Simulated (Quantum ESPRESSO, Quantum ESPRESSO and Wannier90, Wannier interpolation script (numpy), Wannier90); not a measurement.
# MnAu: intrinsic Hall effects

How large a transverse current does the Berry curvature of MnAu drive, and how does it follow the filling?

Program: Quantum ESPRESSO and Wannier90. Level of theory: PBE, plane waves, spinors with spin–orbit coupling; Wannier interpolation. Results are calculated unless marked as measured.

## (1) Starting point

The structure is tetragonal, space group P4/mmm (No. 123). The conventional cell has a = 3.189 Å, b = 3.189 Å, c = 3.310 Å, α = 90.00°, β = 90.00°, γ = 90.00°. Nearest to Mn lie 8 Au at 2.80 Å. Nearest to Au lie 8 Mn at 2.80 Å. Farther neighbours are not listed.

The cell is taken from the Materials Project. The cell comes from a database of computed structures and need not be a phase that has been made.

## (2) The state with spin–orbit coupling

Anomalous and spin Hall currents need spin–orbit coupling here, so the states are spinors from the start. The run fixes the density and the energy scale for the windows of the Wannier step. With the coupling on, the direction of the moments lowers the symmetry and decides which components may be finite.

Starting order: parallel moments, majority spin along (1.00, 0.00, 0.00).

File scf.in:

```
&control
  calculation = 'scf', prefix = 'w', outdir = './tmp', pseudo_dir = './pseudo'
/
&system
  ibrav = 0, nat = 2, ntyp = 2
  ecutwfc = 82
  occupations = 'smearing', smearing = 'fd', degauss = 0.003675
  nbnd = 55
  noncolin = .true., lspinorb = .true.
  starting_magnetization(1) = 0.350, angle1(1) = 90.0000, angle2(1) = 0.0000
/
&electrons
  conv_thr = 1e-09, mixing_beta = 0.4, mixing_mode = 'plain', electron_maxstep = 100
/
CELL_PARAMETERS angstrom
 3.18872500 0.00000000 0.00000000
 0.00000000 3.18872500 0.00000000
 0.00000000 0.00000000 3.30986300
ATOMIC_SPECIES
 Mn 1.0 Mn.upf
 Au 1.0 Au.upf
ATOMIC_POSITIONS crystal
 Mn 0.50000000 0.50000000 0.50000000
 Au 0.00000000 0.00000000 0.00000000
K_POINTS automatic
 7 7 6 0 0 0
```

The run is started by

```sh
$ OMP_NUM_THREADS=1 mpirun -n 4 pw.x -nk 4 -in scf.in > scf.out
```

The log of the run:

```text
[excerpt: banner, timings and solver notes left out]
Program PWSCF v.7.5 starts
     bravais-lattice index     =            0
     lattice parameter (alat)  =       6.0258  a.u.
     unit-cell volume          =     227.1124 (a.u.)^3
     number of atoms/cell      =            2
     number of atomic types    =            2
     number of electrons       =        34.00
     number of Kohn-Sham states=           55
     kinetic-energy cutoff     =      82.0000  Ry
     charge density cutoff     =     328.0000  Ry
     scf convergence threshold =      1.0E-09
     mixing beta               =       0.4000
     number of iterations used =            8  plain     mixing
     Exchange-correlation= PBE
                           (   1   4   3   4   0   0   0)
     Noncollinear calculation with spin-orbit
     celldm(1)=   6.025817  celldm(2)=   0.000000  celldm(3)=   0.000000
     celldm(4)=   0.000000  celldm(5)=   0.000000  celldm(6)=   0.000000
     crystal axes: (cart. coord. in units of alat)
               a(1) = (   1.000000   0.000000   0.000000 )
               a(2) = (   0.000000   1.000000   0.000000 )
               a(3) = (   0.000000   0.000000   1.037989 )
     reciprocal axes: (cart. coord. in units 2 pi/alat)
               b(1) = (  1.000000  0.000000  0.000000 )
               b(2) = (  0.000000  1.000000  0.000000 )
               b(3) = (  0.000000  0.000000  0.963401 )
     PseudoPot. # 1 for Mn read from file:
     ./pseudo/Mn.upf
     Pseudo is Norm-conserving + core correction, Zval = 15.0
     Generated using ONCVPSP code by D. R. Hamann
     PseudoPot. # 2 for Au read from file:
     ./pseudo/Au.upf
     Pseudo is Norm-conserving + core correction, Zval = 19.0
     Generated using ONCVPSP code by D. R. Hamann
     atomic species   valence    mass     pseudopotential
     Mn               15.00     1.00000     Mn( 1.00)
     Au               19.00     1.00000     Au( 1.00)
      8 Sym. Ops., with inversion, found
   Cartesian axes
     site n.     atom                  positions (alat units)
         1        Mn     tau(   1) = (   0.5000000   0.5000000   0.5189947  )
         2        Au     tau(   2) = (   0.0000000   0.0000000   0.0000000  )
     number of k points=    64  Fermi-Dirac smearing, width (Ry)=  0.0037
                       cart. coord. in units 2pi/alat
        k(    1) = (   0.0000000   0.0000000   0.0000000), wk =   0.0034014
        k(    2) = (   0.0000000   0.0000000   0.1605668), wk =   0.0068027
[... cut ...]
    12.7346  13.0479  13.5789  14.2619  14.4424  14.5736  14.7833  15.1389
    16.1452  16.3483  17.5072  17.9167  18.3422  18.9391  19.1002  20.1591
    22.3912  23.3600  24.9145  25.3638  25.9807  26.2418  27.4254  28.2122
    30.5615  31.2547  31.9100  32.2870  35.5076  36.1268  36.3341
          k = 0.4286 0.2857-0.3211 (  2846 PWs)   bands (ev):
   -88.7513 -88.6633 -64.2933 -60.2971 -52.3914 -52.3603 -35.8947 -35.8719
   -35.8359 -35.7936 -33.6765 -33.2868 -32.7637 -29.2787 -28.8798 -28.5242
    10.8523  11.0474  11.2230  11.2464  12.0317  12.1239  12.3576  12.7648
    12.8393  13.2682  13.4746  14.3913  14.4856  14.5672  14.7673  14.9847
    16.4791  17.0485  17.3649  18.7404  19.1303  19.3433  19.9151  21.0326
    21.6430  22.4089  23.6771  23.9898  24.6009  25.1530  26.0069  26.9145
    28.1603  28.8637  30.0549  30.6622  37.5692  37.9221  38.6567
          k = 0.4286 0.2857 0.4817 (  2852 PWs)   bands (ev):
   -88.7512 -88.6632 -64.2931 -60.2968 -52.3919 -52.3609 -35.8982 -35.8728
   -35.8363 -35.7967 -33.6783 -33.2867 -32.7658 -29.2809 -28.8794 -28.5266
    10.7937  10.9797  11.1684  11.1932  12.0027  12.0513  12.2828  12.9071
    13.4926  13.6755  14.0066  14.1588  14.4521  14.8198  14.9430  15.2567
    16.0021  16.6134  18.6106  18.8946  19.2834  19.3001  20.5561  20.6743
    21.0376  21.6772  22.3416  23.6489  25.1413  25.6075  25.7369  26.7639
    27.4901  27.8930  28.3377  28.5915  39.4264  39.6326  39.7409
     the Fermi energy is    17.1031 ev
!    total energy              =    -513.22715209 Ry
     estimated scf accuracy    <          2.2E-10 Ry
     smearing contrib. (-TS)   =      -0.00067212 Ry
     internal energy E=F+TS    =    -513.22647998 Ry
     The total energy is F=E-TS. E is the sum of the following terms:
     one-electron contribution =    -189.83371675 Ry
     hartree contribution      =     111.37211504 Ry
     xc contribution           =     -87.34077824 Ry
     ewald contribution        =    -347.42410003 Ry
     total magnetization       =     4.17    -0.00    -0.00 Bohr mag/cell
     absolute magnetization    =     4.34 Bohr mag/cell
     convergence has been achieved in  11 iterations
     XML data file, charge density, pseudopotentials, collected wavefunctions
     Called by init_run:
     Called by electrons:
     Called by c_bands:
     Called by *egterg:
     Called by h_psi:
                                        0.00s GPU  (     679 calls)
     General routines
     Parallel routines
=------------------------------------------------------------------------------=
   JOB DONE.
=------------------------------------------------------------------------------=
=------------------------------------------------------------------------------=
   JOB DONE.
=------------------------------------------------------------------------------=
```

Elapsed: 83 s, on 4 MPI ranks of Intel Xeon Platinum 8375C at 2.90GHz (Ice Lake), shared host.

Numbers from this step:

* Fermi energy: 17.10 eV
* magnetization: 4.17, 0, 0 μB
* absolute magnetization: 4.34 μB

Spin moment in the sphere by atom:

```csv
atom,x (μB),y (μB),z (μB),size
Mn1,4.00,0.00,0.00,4.00
Au2,0.09,0.00,0.00,0.09
```

The run ends ferromagnetic, in the typed pattern.

## (3) States along a path

A path that lies mostly off the mesh serves as the test of the interpolation.

File bands.in:

```
&control
  calculation = 'bands', prefix = 'w', outdir = './tmp', pseudo_dir = './pseudo', verbosity = 'low'
/
&system
  ibrav = 0, nat = 2, ntyp = 2
  ecutwfc = 82
  occupations = 'smearing', smearing = 'fd', degauss = 0.003675
  nbnd = 55
  noncolin = .true., lspinorb = .true.
  starting_magnetization(1) = 0.350, angle1(1) = 90.0000, angle2(1) = 0.0000
/
&electrons
  conv_thr = 1e-09, mixing_beta = 0.4, mixing_mode = 'plain', electron_maxstep = 100, diago_full_acc = .true.
/
CELL_PARAMETERS angstrom
 3.18872500 0.00000000 0.00000000
 0.00000000 3.18872500 0.00000000
 0.00000000 0.00000000 3.30986300
ATOMIC_SPECIES
 Mn 1.0 Mn.upf
 Au 1.0 Au.upf
ATOMIC_POSITIONS crystal
 Mn 0.50000000 0.50000000 0.50000000
 Au 0.00000000 0.00000000 0.00000000
K_POINTS crystal_b
6
 0.00000000 0.00000000 0.00000000 10
 0.00000000 0.50000000 0.00000000 10
 0.50000000 0.50000000 0.00000000 10
 0.00000000 0.00000000 0.00000000 10
 0.00000000 0.00000000 0.50000000 10
 0.00000000 0.50000000 0.50000000 10
```

The run is started by

```sh
$ OMP_NUM_THREADS=1 mpirun -n 4 pw.x -nk 4 -in bands.in > bands.out
```

The log of the run:

```text
[excerpt: banner, timings and solver notes left out]
[banner, memory and clock lines left out]
     bravais-lattice index     =            0
     lattice parameter (alat)  =       6.0258  a.u.
     unit-cell volume          =     227.1124 (a.u.)^3
     number of atoms/cell      =            2
     number of atomic types    =            2
     number of electrons       =        34.00
     number of Kohn-Sham states=           55
     kinetic-energy cutoff     =      82.0000  Ry
     charge density cutoff     =     328.0000  Ry
     Exchange-correlation= PBE
[...]
-88.7518 -88.6638 -64.2941 -60.2981 -52.3900 -52.3589 -35.9143 -35.8451
   -35.8110 -35.8098 -33.6793 -33.2643 -32.7712 -29.2852 -28.8504 -28.5342
    10.3358  10.6202  10.6756  10.8700  11.9495  12.1505  12.1568  12.6194
    14.0054  14.0862  14.3163  14.6620  14.9463  15.2934  15.7430  15.7592
    15.8628  16.0355  16.4048  16.7559  18.3026  18.9733  19.0720  19.3140
    19.3403  21.4819  21.8724  23.3224  29.6272  29.9360  30.1412  30.2762
    30.4028  31.5594  31.9405  31.9723  36.4217  36.5316  36.8879
     XML data file, pseudopotentials, collected wavefunctions
                                        0.00s GPU  (     485 calls)
                                        0.00s GPU  (     485 calls)
```

Elapsed: 28 s, on 4 MPI ranks.

## (4) States on the Wannier mesh

This interface needs every point of a uniform mesh, without symmetry, and many empty states for the outer window.

File nscf.in:

```
&control
  calculation = 'nscf', prefix = 'w', outdir = './tmp', pseudo_dir = './pseudo', verbosity = 'low'
/
&system
  ibrav = 0, nat = 2, ntyp = 2
  ecutwfc = 82
  occupations = 'smearing', smearing = 'fd', degauss = 0.003675
  nbnd = 90
  noncolin = .true., lspinorb = .true.
  starting_magnetization(1) = 0.350, angle1(1) = 90.0000, angle2(1) = 0.0000
  nosym = .true., noinv = .true.
/
&electrons
  conv_thr = 1e-09, mixing_beta = 0.4, mixing_mode = 'plain', electron_maxstep = 100, diago_full_acc = .true.
/
CELL_PARAMETERS angstrom
 3.18872500 0.00000000 0.00000000
 0.00000000 3.18872500 0.00000000
 0.00000000 0.00000000 3.30986300
ATOMIC_SPECIES
 Mn 1.0 Mn.upf
 Au 1.0 Au.upf
ATOMIC_POSITIONS crystal
 Mn 0.50000000 0.50000000 0.50000000
 Au 0.00000000 0.00000000 0.00000000
K_POINTS crystal
64
 0.0000000000 0.0000000000 0.0000000000 0.01562500
 0.0000000000 0.0000000000 0.2500000000 0.01562500
 0.0000000000 0.0000000000 0.5000000000 0.01562500
 ... (the rest of the uniform mesh)
```

The run is started by

```sh
$ OMP_NUM_THREADS=1 mpirun -n 4 pw.x -nk 4 -in nscf.in > nscf.out
```

The log of the run:

```text
[excerpt: banner, timings and solver notes left out]
[banner, memory and clock lines left out]
     bravais-lattice index     =            0
     lattice parameter (alat)  =       6.0258  a.u.
     unit-cell volume          =     227.1124 (a.u.)^3
     number of atoms/cell      =            2
     number of atomic types    =            2
     number of electrons       =        34.00
     number of Kohn-Sham states=           90
     kinetic-energy cutoff     =      82.0000  Ry
     charge density cutoff     =     328.0000  Ry
[...]
37.1470  37.2142  39.8587  40.6694  42.1716  42.3147  42.8563  42.9969
    43.1103  43.3304  43.8634  44.1773  44.8547  45.2911  46.1015  46.7282
    49.2498  49.2984  49.7181  49.7518  53.2863  53.5084  53.9647  54.2978
    55.4106  55.6678  55.9674  56.2896  56.3811  57.0712  57.4141  57.7753
    57.9084  58.3304
     the Fermi energy is    17.2603 ev
     (compare with:    17.1031 eV, computed in scf)
     XML data file, pseudopotentials, collected wavefunctions
                                        0.00s GPU  (     584 calls)
                                        0.00s GPU  (     584 calls)
```

Run time: 66 s. Hardware: 4 MPI ranks; 4.4 min of CPU time.

## (5) Overlaps, projections and spin matrices

Overlaps between neighbouring points give spreads and the position operator; the spin matrices serve the spin current.

File pw2wan.in:

```
&inputpp
  outdir = './tmp', prefix = 'w', seedname = 'w'
  write_mmn = .true., write_amn = .true., write_spn = .true., spn_formatted = .true.
/
```

The run is started by

```sh
$ OMP_NUM_THREADS=1 mpirun -n 4 pw2wannier90.x -in pw2wan.in > pw2wannier90.out
```

The log of the run:

```text
[excerpt: banner, timings and solver notes left out]
[banner, memory and clock lines left out]
     Reading nscf_save data
     ./tmp/w.save/
     IMPORTANT: XC functional enforced from input :
     Exchange-correlation= PBE
                           (   1   4   3   4   0   0   0)
     Any further DFT definition will be discarded
     Please, verify this is what you really want
     Reading collected, re-writing distributed wavefunctions
      Spin CASE ( non-collinear )
  Wannier mode is: standalone
  -----------------
  *** Reading nnkp
  -----------------
[...]
0.500000    0.500000    0.518995  1  1  1    1.000000
[... cut ...]
  *** Compute  A projections
  Number of local k points =       64
  AMN calculated
  ---------------
  *** Compute  M
  ---------------
  Number of local k points =       64
  MMN calculated
  ------------------
  *** Compute  Spin
  ------------------
  Number of local k points =       64
  SPIN calculated
  *** Orbital terms are not computed
  *** SHC terms are not computed
  ----------------
  *** Write bands
  ----------------
  *** Plot info is not printed
  *** Parity info is not printed
  ------------
  *** Stop pp
  ------------
     Internal routines:
     Internal routines:
```

It took 19 s on 4 MPI ranks.

## (6) Wannier90

The subspace is chosen for smoothness across the zone with the frozen states kept; with no localisation steps the functions are the projections of the trial orbitals on that subspace.

File w.win:

```
num_wann = 36
num_bands = 74
exclude_bands = 1-16
dis_win_max = 55.31
dis_froz_max = 20.1
dis_num_iter = 100
dis_conv_tol = 1e-7
dis_mix_ratio = 0.8
num_iter = 0
conv_tol = 1e-6
conv_window = 4
num_print_cycles = 50
guiding_centres = true
spinors = true
spn_formatted = true
write_u_matrices = true
begin projections
f=0.500000,0.500000,0.500000:s;p;d
f=0.000000,0.000000,0.000000:s;p;d
end projections
begin unit_cell_cart
ang
 3.18872500 0.00000000 0.00000000
 0.00000000 3.18872500 0.00000000
 0.00000000 0.00000000 3.30986300
end unit_cell_cart
begin atoms_frac
Mn 0.50000000 0.50000000 0.50000000
Au 0.00000000 0.00000000 0.00000000
end atoms_frac
mp_grid = 4 4 4
begin kpoints
 0.0000000000 0.0000000000 0.0000000000
 0.0000000000 0.0000000000 0.2500000000
 0.0000000000 0.0000000000 0.5000000000
 ... (the rest of the uniform mesh)
end kpoints
```

The run is started by

```sh
$ OMP_NUM_THREADS=1 mpirun -n 4 wannier90.x w > wannier90.out
```

The log of the run:

```text
[excerpt: banners, tables of k-points and intermediate centres left out]
                                    SYSTEM
                                    ------
                              Lattice Vectors (Ang)
                    a_1     3.188725   0.000000   0.000000
                    a_2     0.000000   3.188725   0.000000
                    a_3     0.000000   0.000000   3.309863
                   Unit Cell Volume:      33.65458  (Ang^3)
                        Reciprocal-Space Vectors (Ang^-1)
                    b_1     1.970438   0.000000   0.000000
                    b_2     0.000000   1.970438   0.000000
                    b_3     0.000000   0.000000   1.898322
 *----------------------------------------------------------------------------*
 |   Site       Fractional Coordinate          Cartesian Coordinate (Ang)     |
 +----------------------------------------------------------------------------+
 | mn   1   0.50000   0.50000   0.50000   |    1.59436   1.59436   1.65493    |
 | au   1   0.00000   0.00000   0.00000   |    0.00000   0.00000   0.00000    |
 *----------------------------------------------------------------------------*
                                ------------
                                K-POINT GRID
                                ------------
             Grid size =  4 x  4 x  4      Total points =   64
 *---------------------------------- MAIN ------------------------------------*
 |  Number of Wannier Functions               :                36             |
 |  Number of Objective Wannier Functions     :                36             |
 |  Number of input Bloch states              :                74             |
[... cut ...]
  WF centre and spread    4  (  1.594363,  1.594363,  1.654932 )     1.89267185
  WF centre and spread    5  (  1.594362,  1.594363,  1.654931 )     1.85240403
  WF centre and spread    6  (  1.594363,  1.594362,  1.654931 )     1.85240403
  WF centre and spread    7  (  1.594363,  1.594362,  1.654931 )     1.85246174
  WF centre and spread    8  (  1.594362,  1.594362,  1.654932 )     1.85246174
  WF centre and spread    9  (  1.594362,  1.594362,  1.654932 )     0.62601863
  WF centre and spread   10  (  1.594362,  1.594362,  1.654932 )     0.62601863
  WF centre and spread   11  (  1.594363,  1.594363,  1.654932 )     0.59654683
  WF centre and spread   12  (  1.594363,  1.594362,  1.654932 )     0.59654683
  WF centre and spread   13  (  1.594363,  1.594363,  1.654931 )     0.59636835
  WF centre and spread   14  (  1.594363,  1.594363,  1.654932 )     0.59636835
  WF centre and spread   15  (  1.594363,  1.594362,  1.654932 )     0.62209388
  WF centre and spread   16  (  1.594363,  1.594362,  1.654932 )     0.62209388
  WF centre and spread   17  (  1.594362,  1.594363,  1.654931 )     0.59698415
  WF centre and spread   18  (  1.594362,  1.594363,  1.654932 )     0.59698415
  WF centre and spread   19  (  0.000000, -0.000000,  0.000000 )     1.84579546
  WF centre and spread   20  (  0.000000,  0.000000,  0.000000 )     1.84579546
  WF centre and spread   21  (  0.000000,  0.000000, -0.000000 )     1.97127751
  WF centre and spread   22  ( -0.000000,  0.000000, -0.000000 )     1.97127751
  WF centre and spread   23  ( -0.000000,  0.000000, -0.000000 )     1.93417060
  WF centre and spread   24  (  0.000000, -0.000000,  0.000000 )     1.93417060
  WF centre and spread   25  (  0.000000,  0.000000, -0.000000 )     1.93391088
  WF centre and spread   26  (  0.000000,  0.000000,  0.000000 )     1.93391088
  WF centre and spread   27  ( -0.000000, -0.000000,  0.000000 )     0.80020280
  WF centre and spread   28  ( -0.000000, -0.000000,  0.000000 )     0.80020280
  WF centre and spread   29  ( -0.000000, -0.000000, -0.000000 )     0.77727886
  WF centre and spread   30  ( -0.000000, -0.000000, -0.000000 )     0.77727886
  WF centre and spread   31  ( -0.000000,  0.000000, -0.000000 )     0.77724703
  WF centre and spread   32  ( -0.000000, -0.000000, -0.000000 )     0.77724703
  WF centre and spread   33  (  0.000000,  0.000000,  0.000000 )     0.79393305
  WF centre and spread   34  (  0.000000, -0.000000, -0.000000 )     0.79393305
  WF centre and spread   35  (  0.000000, -0.000000, -0.000000 )     0.77786513
  WF centre and spread   36  (  0.000000, -0.000000,  0.000000 )     0.77786513
  Sum of centres and spreads ( 28.698525, 28.698525, 29.788767 )    44.15697980
         Spreads (Ang^2)       Omega I      =    25.379050535
        ================       Omega D      =     0.000256564
                               Omega OD     =    18.777672701
    Final Spread (Ang^2)       Omega Total  =    44.156979799
 Writing checkpoint file w.chk... done
 *---------------------------------------------------------------------------*
 |                               PLOTTING                                    |
 *---------------------------------------------------------------------------*
 *===========================================================================*
 *===========================================================================*
 All done: wannier90 exiting
```

Read from the output:

* gauge-invariant spread: 25.38 Å²
* diagonal spread: 2.57e-4 Å²
* off-diagonal spread: 18.78 Å²
* total spread: 44.16 Å²

[end of part 1 of 3]

[Logs and program files are shortened in this print: banners, set-up blocks, solver, clock and traceback lines can be left out without a mark of their own.]

[Logs are printed without paths, hosts, clocks, repeated set-up lines and the standing remarks that a program may print on its own settings, such as how far it seeks lower states.]

[Hosts, paths, dates, database ids (printed as entryN), source tags and the programs' standing remarks are cut or masked in the printed files.]

[Where a cell is said to come from a database of computed structures, the database is the Materials Project.]

[Lattice constants of own cells that a recipe calls measured were typed without a cited source.]
